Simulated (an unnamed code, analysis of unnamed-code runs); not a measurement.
**Migration in Li2O (Fm-3m): V_Li hop (2.3 Å), charge −1**

Wanted: path and barrier of a jump of Li in Li2O (Fm-3m) at charge −1. The case: V_Li hop (2.3 Å), in a cell of 81 host atoms with 1 Li taken out.

Calculated with the unnamed code; plane-wave PAW DFT, PBEsol; nudged elastic band between two relaxed defect structures at fixed charge in a uniform background; PAW set soft_1.

### Step 1. Starting point

The cell holds 80 atoms: 53 Li and 27 O. Its edges and angles: a = 9.712 Å, b = 9.712 Å, c = 9.712 Å, α = 60.0°, β = 60.0°, γ = 60.0°. It derives from Li2O (space group Fm-3m). Nearest the centre at fractional (0.167, 0.667, 0.667): Li25 at 1.14 Å, O26 at 1.62 Å, O53 at 1.62 Å, Li16 at 2.56 Å, Li22 at 2.56 Å, Li43 at 2.56 Å, Li69 at 2.56 Å, Li49 at 2.56 Å. The cell carries charge −1.

The cell's shortest repeat is 9.7 Å.

### Step 2. Relaxation of the start point, charge −1

The ends come first: from an unrelaxed start the top is counted from too high an energy, and the barrier comes out too low. Small random displacements break the symmetry of the ideal sites, so that the defect can distort if it gains by it. The charge of −1 is set by the electron count, and a uniform background keeps the cell neutral.

The input, qm1.start/input.yaml:

```yaml
crystal:
  lattice:
    - [0.0, 6.86718926, 6.86718926]
    - [6.86718926, 0.0, 6.86718926]
    - [6.86718926, 6.86718926, 0.0]
  atoms:
    - { symbol: Li, position: [0.25, 0.25, 0.25] }
    - { symbol: Li, position: [0.08333333, 0.08333333, 0.08333333] }
    - { symbol: O, position: [0.0, 0.0, 0.0] }
    - { symbol: Li, position: [0.25, 0.25, 0.58333333] }
    - { symbol: Li, position: [0.08333333, 0.08333333, 0.41666667] }
    - { symbol: O, position: [0.0, 0.0, 0.33333333] }
    - { symbol: Li, position: [0.25, 0.25, 0.91666667] }
    - { symbol: Li, position: [0.08333333, 0.08333333, 0.75] }
    - { symbol: O, position: [0.0, 0.0, 0.66666667] }
    - { symbol: Li, position: [0.25, 0.58333333, 0.25] }
    - { symbol: Li, position: [0.08333333, 0.41666667, 0.08333333] }
    - { symbol: O, position: [0.0, 0.33333333, 0.0] }
    - { symbol: Li, position: [0.08333333, 0.41666667, 0.41666667] }
    - { symbol: O, position: [0.0, 0.33333333, 0.33333333] }
    - { symbol: Li, position: [0.25, 0.58333333, 0.91666667] }
    - { symbol: Li, position: [0.08333333, 0.41666667, 0.75] }
    - { symbol: O, position: [0.0, 0.33333333, 0.66666667] }
    - { symbol: Li, position: [0.25, 0.91666667, 0.25] }
    - { symbol: Li, position: [0.08333333, 0.75, 0.08333333] }
    - { symbol: O, position: [0.0, 0.66666667, 0.0] }
    - { symbol: Li, position: [0.25, 0.91666667, 0.58333333] }
    - { symbol: Li, position: [0.08333333, 0.75, 0.41666667] }
    - { symbol: O, position: [0.0, 0.66666667, 0.33333333] }
    - { symbol: Li, position: [0.25, 0.91666667, 0.91666667] }
    - { symbol: Li, position: [0.08333333, 0.75, 0.75] }
    - { symbol: O, position: [0.0, 0.66666667, 0.66666667] }
    - { symbol: Li, position: [0.58333333, 0.25, 0.25] }
    - { symbol: Li, position: [0.41666667, 0.08333333, 0.08333333] }
    - { symbol: O, position: [0.33333333, 0.0, 0.0] }
    - { symbol: Li, position: [0.58333333, 0.25, 0.58333333] }
    - { symbol: Li, position: [0.41666667, 0.08333333, 0.41666667] }
    - { symbol: O, position: [0.33333333, 0.0, 0.33333333] }
    - { symbol: Li, position: [0.58333333, 0.25, 0.91666667] }
    - { symbol: Li, position: [0.41666667, 0.08333333, 0.75] }
    - { symbol: O, position: [0.33333333, 0.0, 0.66666667] }
    - { symbol: Li, position: [0.58333333, 0.58333333, 0.25] }
    - { symbol: Li, position: [0.41666667, 0.41666667, 0.08333333] }
    - { symbol: O, position: [0.33333333, 0.33333333, 0.0] }
    - { symbol: Li, position: [0.58333333, 0.58333333, 0.58333333] }
    - { symbol: Li, position: [0.41666667, 0.41666667, 0.41666667] }
    - { symbol: O, position: [0.33333333, 0.33333333, 0.33333333] }
    - { symbol: Li, position: [0.58333333, 0.58333333, 0.91666667] }
    - { symbol: Li, position: [0.41666667, 0.41666667, 0.75] }
    - { symbol: O, position: [0.33333333, 0.33333333, 0.66666667] }
    - { symbol: Li, position: [0.58333333, 0.91666667, 0.25] }
    - { symbol: Li, position: [0.41666667, 0.75, 0.08333333] }
    - { symbol: O, position: [0.33333333, 0.66666667, 0.0] }
    - { symbol: Li, position: [0.58333333, 0.91666667, 0.58333333] }
    - { symbol: Li, position: [0.41666667, 0.75, 0.41666667] }
    - { symbol: O, position: [0.33333333, 0.66666667, 0.33333333] }
    - { symbol: Li, position: [0.58333333, 0.91666667, 0.91666667] }
    - { symbol: Li, position: [0.41666667, 0.75, 0.75] }
    - { symbol: O, position: [0.33333333, 0.66666667, 0.66666667] }
    - { symbol: Li, position: [0.91666667, 0.25, 0.25] }
    - { symbol: Li, position: [0.75, 0.08333333, 0.08333333] }
    - { symbol: O, position: [0.66666667, 0.0, 0.0] }
    - { symbol: Li, position: [0.91666667, 0.25, 0.58333333] }
    - { symbol: Li, position: [0.75, 0.08333333, 0.41666667] }
    - { symbol: O, position: [0.66666667, 0.0, 0.33333333] }
    - { symbol: Li, position: [0.91666667, 0.25, 0.91666667] }
    - { symbol: Li, position: [0.75, 0.08333333, 0.75] }
    - { symbol: O, position: [0.66666667, 0.0, 0.66666667] }
    - { symbol: Li, position: [0.91666667, 0.58333333, 0.25] }
    - { symbol: Li, position: [0.75, 0.41666667, 0.08333333] }
    - { symbol: O, position: [0.66666667, 0.33333333, 0.0] }
    - { symbol: Li, position: [0.91666667, 0.58333333, 0.58333333] }
    - { symbol: Li, position: [0.75, 0.41666667, 0.41666667] }
    - { symbol: O, position: [0.66666667, 0.33333333, 0.33333333] }
    - { symbol: Li, position: [0.91666667, 0.58333333, 0.91666667] }
    - { symbol: Li, position: [0.75, 0.41666667, 0.75] }
    - { symbol: O, position: [0.66666667, 0.33333333, 0.66666667] }
    - { symbol: Li, position: [0.91666667, 0.91666667, 0.25] }
    - { symbol: Li, position: [0.75, 0.75, 0.08333333] }
    - { symbol: O, position: [0.66666667, 0.66666667, 0.0] }
    - { symbol: Li, position: [0.91666667, 0.91666667, 0.58333333] }
    - { symbol: Li, position: [0.75, 0.75, 0.41666667] }
    - { symbol: O, position: [0.66666667, 0.66666667, 0.33333333] }
    - { symbol: Li, position: [0.91666667, 0.91666667, 0.91666667] }
    - { symbol: Li, position: [0.75, 0.75, 0.75] }
    - { symbol: O, position: [0.66666667, 0.66666667, 0.66666667] }
total_charge: -1
basis:
  ecutwfc: 420
  xc_grid: 2
hamiltonian:
  xc: pbesol
  pseudopotentials: { kind: paw, paw: { folder: soft_1 }, xc_functional: pbe }
kpoints:
  mp_grid: { grid: [1, 1, 1], shift: [0.25, 0.25, 0.25] }
scf:
  occupations: { method: fixed }
  max_iter: 120
output:
  forces: true
relax:
  f_tol: 0.02
  max_steps: 70
  random_displacement: { amplitude: 0.03, seed: 2231 }
```

The run is started by

```sh
dft run input.yaml --threads 4 --pin off --max-ram 8478MiB --backend cpu --events-out ev --progress --plain --runs-dir out
```

Numbers of over 12 decimals in the logs are rounded to 6 here.

What it wrote:

```text
[... repeated set-up lines and file paths are left out, and long positions are rounded to six places ...]
The last accepted step is kept in <dir> (removed where the run ends without a failure and the disk answers)
Engine: dft, aarch64-unknown-linux-gnu
Pseudopotentials: kind: paw
Pseudopotential: Li, paw, valence charge 3, recommended cutoff 420 eV (normal), soft_1/Li.paw
Pseudopotential: O, paw, valence charge 6, recommended cutoff 420 eV (normal), soft_1/O.paw
Functional definition: PBEsol
  exchange = pbesol_x
  correlation = pbesol_c
Crystal: 80 atoms, lattice volume = 647.690 Å³
Basis set: ecut = 420 eV, 12627 PW (Γ), exchange–correlation on 144×144×144 points (8 copies of the dense FFT grid, shifted against one another)
Bands: 241, of which v1, the nominal top of the filled ones, is band 161 counted from 1 (160 counted from 0)
Symmetry: 1 space group operations
k-points: 1
Non-local potential: Li, projectors of the file, l = 0: 3, l = 1: 2, l = 2: 1
Non-local potential: O, projectors of the file, l = 0: 2, l = 1: 2, l = 2: 1
PAW form: soft (Blöchl's): semilocal exchange-correlation on the pseudo side does not see the compensation charge
PAW frozen core: O, regenerated for the run's functional, and the local potential with it (the file was generated under x = pbe(κ = 0.804, μ = 0.219515), c = pbe(β = 0.066725))
PAW one-centre angular grid: Li, 110 points (default); XC on 64 Gauss nodes
PAW one-centre angular grid: O, 110 points (default); XC on 64 Gauss nodes
Initial density: superposition of atomic densities (chi_scale 0.1, normalization cell, long waves kept (reshape's long-wave potential 0.16 eV rms))
Initial wavefunctions: pseudopotential atomic-orbital guess
Functional: x = pbesol(κ = 0.804, μ = 0.123457), c = pbesol(β = 0.046)
SCF iter   1: F=—  HF=-25974.665013 eV  |F-HF|=—  |Δ(HF+E_count)|=         —  Δρ=4.99e-2  dr2=1.05e1  ethr=3.10e-3  ⟨swp⟩=4.0  Hψ=739  notcnv=0  defer=73
preconditioner: auto → Resta (q_TF=auto, 2.428 Å⁻¹)  ε∞=2.9  [insulator: Δε(μ)=4.281 eV  Ē_g=15.450 eV  n_scr=168 (ndim 8)  ℏωp=21.4 eV  f_vac=0.000  ε∞_Penn≈2.9]
SCF iter   2: F=—  HF=-25974.914934 eV  |F-HF|=—  |Δ(HF+E_count)|=   2.50e-1  Δρ=2.73e-2  dr2=4.11e0  ethr=3.10e-3  ⟨swp⟩=2.0  Hψ=256  notcnv=0  defer=76
SCF iter   3: F=—  HF=-25975.990664 eV  |F-HF|=—  |Δ(HF+E_count)|=    1.08e0  Δρ=1.91e-2  dr2=1.59e0  ethr=1.28e-3  ⟨swp⟩=3.0  Hψ=273  notcnv=0  defer=42
automatic band count: iteration 3 solves 207 bands in place of 241: the levels show a gap, and the empty bands left out lie too high to hold charge; the band table lists the bands solved (type scf.n_extra_bands for more)
SCF iter   4: F=—  HF=-25975.637869 eV  |F-HF|=—  |Δ(HF+E_count)|=   3.53e-1  Δρ=2.25e-3  dr2=2.55e-2  ethr=4.95e-4  ⟨swp⟩=2.0  Hψ=303  notcnv=0  defer=43
SCF iter   5: F=—  HF=-25975.671123 eV  |F-HF|=—  |Δ(HF+E_count)|=   3.33e-2  Δρ=1.86e-3  dr2=1.75e-2  ethr=7.91e-6  ⟨swp⟩=2.0  Hψ=273  notcnv=0  defer=44
SCF iter   6: F=—  HF=-25975.668361 eV  |F-HF|=—  |Δ(HF+E_count)|=   2.76e-3  Δρ=2.62e-4  dr2=2.77e-4  ethr=5.44e-6  ⟨swp⟩=2.0  Hψ=255  notcnv=0  defer=44
SCF iter   7: F=—  HF=-25975.668918 eV  |F-HF|=—  |Δ(HF+E_count)|=   5.57e-4  Δρ=6.49e-5  dr2=2.03e-5  ethr=8.60e-8  ⟨swp⟩=2.0  Hψ=308  notcnv=0  defer=39
SCF iter   8: F=—  HF=-25975.668951 eV  |F-HF|=—  |Δ(HF+E_count)|=   3.32e-5  Δρ=5.29e-5  dr2=1.39e-5  ethr=3.11e-9  ⟨swp⟩=4.0  Hψ=546  notcnv=0
SCF iter   9: F=-25975.668949 eV  HF=-25975.668949 eV  |F-HF|=2.37e-8  |Δ(HF+E_count)|=   2.77e-6  Δρ=6.46e-6  dr2=2.72e-7  ethr=3.11e-9  ⟨swp⟩=3.0  Hψ=480  notcnv=0
SCF 1 converged in 9 iterations: F = -25975.668949 eV  dr2 = 2.72e-7
  greatest PAW one-centre occupation: 1.000 electrons in one spin orbital (limit 2), on the Li atom at site 33 (counted from 0), in its partial waves of l = 0
relax step   1: F+E_penalty+E_count = -25975.66894859 eV  Δ(F+E_penalty+E_count) = +0.000e0 eV  max|allowed force component| = 1.286e0 eV/Å  Δτ_max = 0.0000 Å  (9 SCF iters, dr2 threshold 1.00e-5 eV, accepted)
[... the SCF cycles and remarks between the steps are left out from here to the last step ...]
relax step   2: F+E_penalty+E_count = -25976.66684931 eV  Δ(F+E_penalty+E_count) = -9.979e-1 eV  max|allowed force component| = 7.558e-1 eV/Å  Δτ_max = 0.1184 Å  (6 SCF iters, dr2 threshold 1.00e-4 eV, accepted)
relax step   3: F+E_penalty+E_count = -25977.12843278 eV  Δ(F+E_penalty+E_count) = -4.616e-1 eV  max|allowed force component| = 5.884e-2 eV/Å  Δτ_max = 0.1578 Å  (6 SCF iters, dr2 threshold 3.57e-5 eV, accepted)
relax step   4: F+E_penalty+E_count = -25977.13167286 eV  Δ(F+E_penalty+E_count) = -3.240e-3 eV  max|allowed force component| = 2.047e-2 eV/Å  Δτ_max = 0.0211 Å  (7 SCF iters, accepted)
SCF iter   1: F=—  HF=-25977.132311 eV  |F-HF|=—  |Δ(HF+E_count)|=         —  Δρ=5.75e-4  dr2=1.15e-3  ethr=4.64e-6  ⟨swp⟩=3.0  Hψ=444  notcnv=0  defer=44
automatic band count: iteration 1 solves 207 bands in place of 241: the levels show a gap, and the empty bands left out lie too high to hold charge; the band table lists the bands solved (type scf.n_extra_bands for more)
SCF iter   2: F=—  HF=-25977.132516 eV  |F-HF|=—  |Δ(HF+E_count)|=   2.05e-4  Δρ=3.10e-4  dr2=3.81e-4  ethr=3.57e-7  ⟨swp⟩=1.0  Hψ=215  notcnv=0  defer=42
SCF iter   3: F=—  HF=-25977.132578 eV  |F-HF|=—  |Δ(HF+E_count)|=   6.16e-5  Δρ=7.38e-5  dr2=2.74e-5  ethr=1.18e-7  ⟨swp⟩=2.0  Hψ=250  notcnv=0  defer=42
SCF iter   4: F=—  HF=-25977.132947 eV  |F-HF|=—  |Δ(HF+E_count)|=   3.69e-4  Δρ=2.09e-5  dr2=1.81e-6  ethr=8.51e-9  ⟨swp⟩=2.0  Hψ=252  notcnv=0  defer=42
SCF iter   5: F=-25977.132948 eV  HF=-25977.132948 eV  |F-HF|=2.42e-8  |Δ(HF+E_count)|=   1.34e-6  Δρ=5.13e-6  dr2=7.31e-8  ethr=3.11e-11  ⟨swp⟩=2.0  Hψ=665  notcnv=0
SCF 5 converged in 5 iterations: F = -25977.132948 eV  dr2 = 7.31e-8
relax step   5: F+E_penalty+E_count = -25977.13294800 eV  Δ(F+E_penalty+E_count) = -1.275e-3 eV  max|allowed force component| = 8.430e-3 eV/Å  Δτ_max = 0.0103 Å  (5 SCF iters, accepted)
SCF converged after 5 iterations
Free energy (F): -25977.132948 eV
Harris-Foulkes:  -25977.132948 eV  (|F-HF|=2.42e-8)
Internal energy: -25977.132948 eV  (E = F + TS)
E sigma→0 (E₀):  -25977.132948 eV
Fermi energy:    2.861597 eV
--- Per-component energies (eV) ---
  E_band       = -4556.056483
  E_kinetic    = 5519.928588
  E_local      = -15535.382436  (includes V_loc(G=0)·N_el)
  E_nonlocal   = 409.493171
  E_hartree    = 5121.229393
  E_xc         = -2440.926158
  E_vxc        = -3142.517971  (∫ρ·V_xc dr)
  E_paw        = -5442.874754  (= ΣΔE_a)
  E_vpaw       = -2050.066659  (= ΣTr[D̂ρ^β])
  E_aug_tail   = 0.036509  (compensation charges beyond the density's cutoff)
  E_ewald      = -13609.590033
  E_core_change = 0.952774  (= ΣΔE_core)
  E_smearing   = -0.000000  (= −TS)
  E_closure    = 0.000000  (closes the sum)
  E_deformation_potential = -17.503003  (in the stress; not in F)
  Σ components = -25977.132948   (vs F -25977.132948, Δ=0.00e0)
--- Forces (eV/Å), atoms counted from 1 ---
  atom   1  Li    -0.00304396     0.00456094    -0.00584145
  atom   2  Li     0.00231994    -0.00659591     0.00542565
  [... 12 atoms left out ...]
  atom  15  Li    -0.00088854     0.00779318    -0.00718509
  atom  16  Li     0.00353910    -0.00446698     0.00025121
  [... 5 atoms left out ...]
  atom  22  Li     0.00042905    -0.00383949     0.00380077
  [... 2 atoms left out ...]
  atom  25  Li     0.00313208    -0.00279457     0.00405748
  atom  26  O     -0.00172637     0.00139906     0.00370487
  [... 16 atoms left out ...]
  atom  43  Li     0.00421301    -0.00027549     0.00574872
  [... 5 atoms left out ...]
  atom  49  Li     0.00148356    -0.00296526     0.00623948
  [... 3 atoms left out ...]
  atom  53  O     -0.00152429    -0.00344055    -0.00039501
  [... 15 atoms left out ...]
  atom  69  Li    -0.00183246     0.00586301    -0.00799255
  [... 5 atoms left out ...]
  atom  75  Li    -0.00191313     0.00474203    -0.00555595
  [... 5 atoms left out ...]
  max |Σ_I F_I| component: 4.98e-6 eV/Å
--- Relaxed structure (5 steps of the walk, 5 accepted, 0 SCFs on fresh bases) ---
  F+E_penalty+E_count = -25977.13294800 eV   max|allowed force component| = 8.430e-3 eV/Å
  atoms:
    - { symbol: Li, position: [0.246755, 0.251191, 0.250591] }
    - { symbol: Li, position: [0.082186, 0.084204, 0.084174] }
    [... 12 atoms left out ...]
    - { symbol: Li, position: [0.251545, 0.585781, 0.914944] }
    - { symbol: Li, position: [0.100283, 0.434139, 0.732839] }
    [... 5 atoms left out ...]
    - { symbol: Li, position: [0.100322, 0.732927, 0.434155] }
    [... 2 atoms left out ...]
    - { symbol: Li, position: [0.099652, 0.733384, 0.733228] }
    - { symbol: O, position: [-0.015820, 0.671988, 0.671725] }
    [... 16 atoms left out ...]
    - { symbol: Li, position: [0.399540, 0.433449, 0.733311] }
    [... 5 atoms left out ...]
    - { symbol: Li, position: [0.399299, 0.733275, 0.433572] }
    [... 3 atoms left out ...]
    - { symbol: O, position: [0.337893, 0.671915, 0.671661] }
    [... 15 atoms left out ...]
    - { symbol: Li, position: [0.913264, 0.585556, 0.915183] }
    [... 5 atoms left out ...]
    - { symbol: Li, position: [0.913242, 0.915757, 0.584998] }
    [... 5 atoms left out ...]
```

It took 29 s on 4 threads of Arm Neoverse V1, shared host; peak memory 1.1 GiB.

The steps of the relaxation:

```
step  energy less that of the first step (eV)  largest force component (eV/Å)
   1                                   0.0000                          1.2863
   2                                  -0.9979                          0.7558
   3                                  -1.4595                          0.0588
   4                                  -1.4627                          0.0205
   5                                  -1.4640                          0.0084
```

The atoms that moved most (Å, from the sites as typed, ahead of the random displacement, the mean shift of all atoms taken out):

```
atom      dx      dy      dz  length
Li22   0.001   0.240   0.001   0.240
Li16   0.001   0.002   0.238   0.238
Li40   0.238   0.002   0.001   0.238
Li49   0.000   0.000  -0.233   0.233
Li25  -0.231   0.000  -0.001   0.231
Li43  -0.001  -0.229  -0.001   0.229
 O44  -0.071   0.070  -0.071   0.123
 O26   0.070  -0.070  -0.071   0.122
```

Neighbours of Li25 at the end:

```
atom  distance (Å)
 O53         1.913
 O26         1.914
 O20         2.124
  O9         2.126
Li15         2.303
Li21         2.306
Li69         2.307
Li75         2.310
```

Read from the output:

```
free energy                                                                                       : -25977.1329 eV
r.m.s. move of the farther half of the atoms                                                      : 0.03107 Å
largest move from the ideal geometry of this structure, a common shift of the far atoms taken out : 0.2401 Å
```

The relaxation gained 1.464 eV and ended with a largest force component of 0.0084 eV/Å.

(Continued in part 2 of 4.)

[Logs are printed without paths, hosts, clocks, repeated set-up lines and the standing remarks that a program may print on its own settings, such as how far it seeks lower states.]

[Hosts, paths, dates, database ids (printed as entryN), source tags and the programs' standing remarks are cut or masked in the printed files.]
